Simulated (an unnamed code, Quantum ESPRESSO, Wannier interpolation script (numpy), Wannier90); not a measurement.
# TiW: Hall conductivities by two programs, part 2 of 2

Aim: run one cell of TiW through two programs and see how far the Hall conductivities agree.

unnamed code, and Quantum ESPRESSO with Wannier90; PBE, plane waves, spinors with spin–orbit coupling; Wannier interpolation.

So far. Step 4 (Sums over the zone): On the meshes from coarse to fine the spin Hall component z:xy at 300 K reads -566, -565 and -568 (hbar/e) S/cm. The last step changes it by under 1 %, so at the Fermi energy the sum has settled for this model. Step 5 (SCF on spinors, Quantum ESPRESSO): The run, held to time reversal, converged; its Fermi energy lies at 17.90 eV on this program's zero.

## (9) Berry-phase sums

Level of this step: Wannier interpolation of PBE plane-wave DFT on spinors with spin-orbit coupling, PseudoDojo norm-conserving fully relativistic potentials; rigid bands, intrinsic parts (Wannier interpolation script (numpy)).

The same sums are made on Wannier90's model.

A script takes Wannier90's subspace and gauge as they are, with no iterations of its own, and reads the exact spin matrices. Pairs of states closer than 0.02 eV are damped in the spin and orbital sums (the key broadening serves the optics alone). Meshes are rounded to multiples of the Wannier mesh, and the results are averaged over the point group, which imposes its zeros and equalities. The key l_leaves_out drops the listed p shells from the orbital operator. 

The input, berry.in:

```
seed = w
model = wannier90
reduce_mesh = true
fermi_energy = 17.89773
temperature = 300
threads = 2
electrons = 10
meshes = 20 20 12  40 40 24  60 60 36
outer_window = 10.1 60.51
frozen_window = 10.1 20.9
l_leaves_out = 2 5  # p shells of the metals
broadening = 0.1
```

Run with:

```sh
$ python berry.py berry.in
```

Log:

```text
Wannier interpolation of Berry-phase quantities

 bands 74, functions 36, k-points 75 (5 5 3), neighbours 8
 states in the outer window: 68 to 72; frozen: 10 to 18
 subspace: Omega_I = 30.0370 A^2 [...]; least singular value of the projections 6.35e-02; [...]; share on the trial orbitals 0.9774
 total spread 35.9290 A^2
   n      centre (A)                     spread (A^2)
   1    0.7715   -0.0012    0.0000     1.0133
   2   -0.7729    0.0011    0.0000     1.0087
   3    0.0000    0.3318   -0.6101     1.0876
   4    0.0005   -0.2981   -0.6244     1.0928
   5   -0.7713   -0.0013   -0.0003     1.0152
   6    0.7713    0.0012    0.0000     1.0220
[...]
sums are averaged over 16 operations of the point group (8 with time reversal)
 Fermi level of the model for 10 electrons at 300 K: 17.9335 eV (+36 meV from the typed one)
 model ready after 8 s

 anomalous Hall conductivity at the Fermi level (S/cm)
   mesh            T = 0: yz          zx          xy    |  T: yz          zx          xy       seconds   points summed
   20   20   12          0.0         0.0         0.0  |         0.0         0.0         0.0       6.2      4800
   40   40   24          0.0         0.0         0.0  |         0.0         0.0         0.0      10.2      7875
   60   60   36          0.0         0.0         0.0  |         0.0         0.0         0.0      28.5     22575
 mesh 20 20 12: spin Hall z:xy x:yz y:zx    -555.7     -26.6    -325.4; orbital    4004.8    4565.1    2373.6; Nernst   0.000   0.000   0.000
 mesh 40 40 24: spin Hall z:xy x:yz y:zx    -540.3     -10.9    -317.1; orbital    3924.1    4546.6    2370.7; Nernst   0.000   0.000   0.000
 mesh 60 60 36: spin Hall z:xy x:yz y:zx    -546.8     -14.2    -322.4; orbital    3953.6    4524.4    2371.3; Nernst   0.000   0.000   0.000
 largest part removed by the averaging on the shifted mesh 20 20 12 (noise of model and mesh): ahc 11, shc 52, ohc 75

 at the Fermi level, T = 300 K: states below 10.001, density of states 2.969 /eV a cell
[...]
plasma energies xx yy zz (eV):    6.694    6.189    6.588
[...]
spin Hall conductivity ((hbar/e) S/cm); rows current, columns field
   x         0.0        0.0        0.0
             0.0        0.0      -14.2
             0.0       64.8        0.0
   y         0.0        0.0      331.0
             0.0        0.0        0.0
          -322.4        0.0        0.0
   z         0.0     -546.8        0.0
           609.7        0.0        0.0
             0.0        0.0        0.0
 orbital (atom-centred) Hall conductivity ((hbar/e) S/cm); rows current, columns field
   x         0.0        0.0        0.0
             0.0        0.0     4524.4
             0.0    -3955.4        0.0
   y         0.0        0.0    -2656.9
             0.0        0.0        0.0
          2371.3        0.0        0.0
   z         0.0     3953.6        0.0
         -5980.9        0.0        0.0
             0.0        0.0        0.0
[...]
done after 52 s
```

Wall time 53 s (2 threads of Arm Neoverse V2, shared host); peak memory 0.43 GiB; 1.7 min of CPU time.

Counting electrons on the dense mesh moves the Fermi energy by +36 meV from the typed one; the mesh and smearing of the self-consistent run and the miss of the model all enter. All sums of the script use the moved value.

The model follows the run's bands within 1.5 eV of the Fermi energy to 16 meV r.m.s. and 84 meV at worst, inside the 50 and 400 meV that were set as limits.

On the meshes from coarse to fine the spin Hall component z:xy at 300 K reads -556, -540 and -547 (hbar/e) S/cm. The last step changes it by about 1 %, so at the Fermi energy the sum has settled for this model.

## (10) Side by side

Potentials: norm-conserving in the unnamed code, norm-conserving in Quantum ESPRESSO (the same PseudoDojo files). Cutoffs 910 and 775.5 eV, self-consistent meshes 8×8×5 and 8×8×5, smearing 0.1 and 0.136 eV.

| quantity | unnamed code | Quantum ESPRESSO |
| --- | --- | --- |
| spin Hall conductivity ((hbar/e) S/cm) | -568 | -547 |
| miss along the path near the Fermi energy, r.m.s. (eV) | 0.02217 | 0.0163 |

The runs together, line x:yz. Spin Hall conductivity, x:yz against shift of the Fermi energy, zero at the neutral filling; values in (hbar/e) S/cm:

| shift of the Fermi energy (eV) | unnamed code | Quantum ESPRESSO |
| --- | --- | --- |
| -1.50 | 193 | 266 |
| -1.40 | 408 | 482 |
| -1.30 | 399 | 362 |
| -1.20 | 242 | 212 |
| -1.10 | 78.9 | 72 |
| -1.00 | -34 | -21.1 |
| -0.90 | -172 | -133 |
| -0.80 | -304 | -243 |
| -0.65 | -779 | -681 |
| -0.55 | -828 | -727 |
| -0.45 | -417 | -383 |
| -0.35 | -183 | -128 |
| -0.25 | -72.9 | -35.1 |
| -0.15 | 5.1 | 6.5 |
| -0.05 | 25.5 | 9.4 |
| 0.00 | 6 | -14.2 |
| 0.05 | -23 | -46.7 |
| 0.15 | -90.6 | -124 |
| 0.25 | -196 | -230 |
| 0.35 | -293 | -303 |
| 0.45 | -304 | -272 |
| 0.55 | -443 | -402 |
| 0.65 | -585 | -543 |
| 0.80 | -545 | -504 |
| 0.90 | -482 | -461 |
| 1.00 | -484 | -462 |
| 1.10 | -466 | -469 |
| 1.20 | -452 | -429 |
| 1.30 | -438 | -420 |
| 1.40 | -428 | -444 |
| 1.50 | -405 | -394 |

## (11) By hand

The volume an atom is 16.06 Å³, and its cube root, d = 2.52 Å, serves as a length scale. One conductance quantum over that length gives (e²/h)/d = 3.874×10⁻⁵ S / 2.52×10⁻⁸ cm = 1537 S/cm. The computed -547 (ħ/e) × S/cm is -0.36 of that. For a sample with a resistivity of 50 μΩ cm (σ = 2×10⁴ S/cm, a value assumed for the example) the spin Hall angle, θ = (2e/ħ) σ_s/σ, would be 2 × -547/20000 = -5.5 %; authors who leave out the factor 2 quote half of that.

## (12) Summary of results

| Item | Value |
| --- | --- |
| spin Hall conductivity, the unnamed code | -568 (hbar/e) S/cm |
| spin Hall conductivity, Quantum ESPRESSO | -547 (hbar/e) S/cm |

What this shows: The spin Hall conductivities, -568 and -547, differ by 3.7 % of the larger. Along the transition series the intrinsic spin Hall conductivity tends to be negative up to about seven s and d electrons an atom and positive beyond, following the sign of L·S. This crystal has 5, and its sign follows the trend. Over the scan the two curves (x:yz) lie furthest apart at a shift of -1.45 eV (295 against 432), which is 16 % of the larger curve's peak. Both models are summed by one script on like meshes, so this tests the states and the Wannier functions, not the sum. The spin operators differ too: projected for the unnamed code, exact for Quantum ESPRESSO. The orbital Hall values in the logs, 4623 and 3954, rest on different operators (the key l_leaves_out is set in one alone) and can't be compared. Only the intrinsic part is computed; wherever there are carriers, scattering adds side-jump and skew parts of either sign. The cell comes from a database of computed structures and need not be a phase that has been made.

[Logs and program files are shortened in this print: banners, set-up blocks, solver, clock and traceback lines can be left out without a mark of their own.]

[Logs are printed without paths, hosts, clocks, repeated set-up lines and the standing remarks that a program may print on its own settings, such as how far it seeks lower states.]

[Hosts, paths, dates, database ids (printed as entryN), source tags and the programs' standing remarks are cut or masked in the printed files.]

[Where a cell is said to come from a database of computed structures, the database is the Materials Project.]

[Lattice constants of own cells that a recipe calls measured were typed without a cited source.]

[This study's Quantum ESPRESSO runs used version 7.5.]
